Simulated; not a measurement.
# V_Na in NaGaSi2O6 (C2/c): charge-transition levels and formation energies, part 2 of 2

Wanted: the transition levels of a vacancy in NaGaSi2O6 (C2/c), from a cell of 40 host atoms with 1 Na taken out.

Place-levels on PBEsol runs: charge-transition levels and formation energies with image-charge correction and potential alignment at the atomic sites; PAW set soft_1.

So far. Step 6 (Levels against the band edges, PBEsol, cutoff 350): Under PBEsol the gap is 4.42 eV, (+1/0) 0.00 (with band filling), (0/−1) 0.32 eV; the stage before (PBEsol) gave a gap of 4.39 eV and levels within 0.01 eV of these.

### 7. Placing the levels, PBEsol, cutoff 600

Contents of qm1.s3/input.yaml:

```yaml
crystal:
  checkpoint: "../qm1.relax.run"
  host: checkpoint
total_charge: -1
basis:
  ecutwfc: 600
  xc_grid: 2
hamiltonian:
  xc: pbesol
  pseudopotentials: { kind: paw, paw: { folder: soft_1 }, xc_functional: pbe }
kpoints:
  mp_grid: { grid: [1, 1, 1] }
scf:
  occupations: { method: fermi_dirac, width: 0.01 }
  max_iter: 60
output:
  forces: true
  eigenvalues: true
  charged_corrections:
    epsilon: [3.09, 3.09, 3.12]
    static_epsilon: [[8.29, 0.0, -0.27], [0.0, 7.97, 0.0], [-0.27, 0.0, 8.09]]
    defect_position: [0.300183, 0.699817, 0.625]
checkpoint:
  write: "../qm1.s3.run"
  compress: false
  write_wavefunctions: false
  write_every: 100000
```

The job ended after 4.9 s (4 threads of Arm Neoverse V1, shared host; peak memory 0.76 GiB; 18 s of CPU time).

Contents of levels.s3.yaml:

```yaml
host:
  run: host.s3.run
states: [qm1.s3.run, q0_M1.s3.run, qp1.s3.run, qp1_M2.s3.run]
geometry_from:
  qm1.s3.run: qm1.relax.run
  q0_M1.s3.run: q0_M1.relax_smeared.run
  qp1.s3.run: qp1.relax_smeared.run
  qp1_M2.s3.run: qp1_M2.relax_smeared.run
  host.s3.run: host.relax.run
```

On the command line:

```console
> dft place-levels levels.s3.yaml -- --threads 4 --pin off --max-ram 15073MiB
```

Wall time 0.22 s (4 threads).

Under PBEsol the gap is 4.43 eV, (+1/0) 0.00 (with band filling), (0/−1) 0.32 eV; the stage before (PBEsol) gave a gap of 4.42 eV and levels within 0.00 eV of these.

### 8. Levels against the band edges, PBEsol, cutoff 700

qm1.s4/input.yaml, as its differences from qm1.s3/input.yaml of step 7:

```diff
@@ -5,3 +5,3 @@
 basis:
-  ecutwfc: 600
+  ecutwfc: 700
   xc_grid: 2
@@ -23,3 +23,3 @@
 checkpoint:
-  write: "../qm1.s3.run"
+  write: "../qm1.s4.run"
   compress: false
```

Run time: 5.8 s. Hardware: 4 threads; peak memory 0.88 GiB.

Contents of levels.s4.yaml:

```yaml
host:
  run: host.s4.run
states: [qm1.s4.run, q0_M1.s4.run, qp1.s4.run, qp1_M2.s4.run]
geometry_from:
  qm1.s4.run: qm1.relax.run
  q0_M1.s4.run: q0_M1.relax_smeared.run
  qp1.s4.run: qp1.relax_smeared.run
  qp1_M2.s4.run: qp1_M2.relax_smeared.run
  host.s4.run: host.relax.run
```

On the command line:

```console
> dft place-levels levels.s4.yaml -- --threads 4 --pin off --max-ram 15073MiB
```

The job ended after 0.23 s (4 threads).

Under PBEsol the gap is 4.43 eV, (+1/0) 0.00 (with band filling), (0/−1) 0.32 eV; the stage before (PBEsol) gave a gap of 4.43 eV and levels within 0.00 eV of these.

### 9. place-levels, PBEsol, cutoff 800

qm1.s5/input.yaml, as its differences from qm1.s4/input.yaml of step 8:

```diff
@@ -5,3 +5,3 @@
 basis:
-  ecutwfc: 700
+  ecutwfc: 800
   xc_grid: 2
@@ -23,3 +23,3 @@
 checkpoint:
-  write: "../qm1.s4.run"
+  write: "../qm1.s5.run"
   compress: false
```

Elapsed: 6.7 s, on 4 threads; peak memory 0.97 GiB.

Contents of levels.s5.yaml:

```yaml
host:
  run: host.s5.run
states: [qm1.s5.run, q0_M1.s5.run, qp1.s5.run, qp1_M2.s5.run]
geometry_from:
  qm1.s5.run: qm1.relax.run
  q0_M1.s5.run: q0_M1.relax_smeared.run
  qp1.s5.run: qp1.relax_smeared.run
  qp1_M2.s5.run: qp1_M2.relax_smeared.run
  host.s5.run: host.relax.run
```

On the command line:

```console
> dft place-levels levels.s5.yaml -- --threads 4 --pin off --max-ram 15073MiB
```

It took 0.24 s on 4 threads.

Under PBEsol the gap is 4.43 eV, (+1/0) 0.00 (with band filling), (0/−1) 0.32 eV; the stage before (PBEsol) gave a gap of 4.43 eV and levels within 0.00 eV of these.

### 10. The ladder

Levels between neighbouring charges, in eV above each run's own valence top:

```
                           gap (eV)  (+1/0)  (0/−1)  CPU time a state at this stage (restarts are quicker than cold starts)
PBEsol, zone centre alone      4.43    0.00    0.32                                                                    17 s
            cutoff 250 eV      4.30    0.00    0.35                                                                    14 s
            cutoff 300 eV      4.39    0.00    0.33                                                                    17 s
            cutoff 350 eV      4.42    0.00    0.32                                                                    22 s
            cutoff 600 eV      4.43    0.00    0.32                                                                    39 s
            cutoff 700 eV      4.43    0.00    0.32                                                                    48 s
            cutoff 800 eV      4.43    0.00    0.32                                                                    56 s
```

Cost of the single points in the series (mean over the states), on Arm Neoverse V1, shared host:

```
      setting  threads  wall time  peak memory (GiB)  SCF cycles  plane waves
cutoff 250 eV        4        4 s               0.50          22         3811
cutoff 300 eV        4      4.9 s               0.56          22         4967
cutoff 350 eV        4      5.9 s               0.63          23         6241
cutoff 600 eV        4       10 s                1.1          22        14051
cutoff 700 eV        4       13 s                1.3          22        17675
cutoff 800 eV        4       15 s                1.4          22        21649
```

### 11. Outcome

```
gap of the host                                                             : 4.43 eV (PBEsol)
level (plus 1/0)                                                            : 0.00 eV above the valence top (-0.03 eV above the valence top without the band-filling term)
level (0/minus 1)                                                           : 0.32 eV above the valence top
lowest of the charges placed, just above the valence top (0.02 eV)          : 0
lowest of the charges placed, just below the conduction bottom (0.02 eV)    : −1
lowest formation energy at mid-gap of the charges run, elemental references : 3.08 eV
```

What this shows: Of the charges placed (−1, 0 and +1), the lowest changes at 0.32 eV (0/−1) above the valence top, in a gap of 4.43 eV. (0/−1) lies nearer to a band edge than the share of the finite-size correction in it (0.70 eV), and that correction holds for a localised charge alone. Charges below −1 were not placed, so these runs say nothing of levels that involve them. States placed: +1 at 2 μB and 0 μB; 0 at 1 μB; −1 at 0 μB. Other spin states or structures, where not listed, weren't placed. The program finds carriers beyond a band edge of the host and adds a band-filling term at charge +1 (-0.03 eV); steps to such a charge show no bound level, and a defect level inside a band would be read the same way. Against the last setting (cutoff 800 eV) the levels differ by up to 0.03 eV at cutoff 250 eV, 0.01 eV at cutoff 300 eV, 0.00 eV at cutoff 350 eV, 0.00 eV at cutoff 600 eV, 0.00 eV at cutoff 700 eV; coarse members of the series are not the defect's levels. The program doubts the alignment of potentials for at least one state, a sign that the cell is small. Limits: sampling at the zone centre alone can move energies of charged and open-shell states by tenths of an eV or more in cells of this size; the images are only 6.5 Å apart; PBEsol makes the gap too small and tends to spread out bound carriers; where a gas molecule sets a chemical potential or the host's formation energy, its binding is uncorrected.

[Logs are printed without paths, hosts, clocks, repeated set-up lines and the standing remarks that a program may print on its own settings, such as how far it seeks lower states.]

[Hosts, paths, dates, database ids (printed as entryN), source tags and the programs' standing remarks are cut or masked in the printed files.]

[Where a table of states has a column of steps, it counts the stored structures, which are thinned; the runs took as many ionic steps or more.]

[A defect's name tells the site on which it was built; relaxed atoms can leave that site.]

[For some hosts the program warned that the k-mesh of the response run may be too coarse for force constants and the static dielectric constant; such warnings are not shown here.]
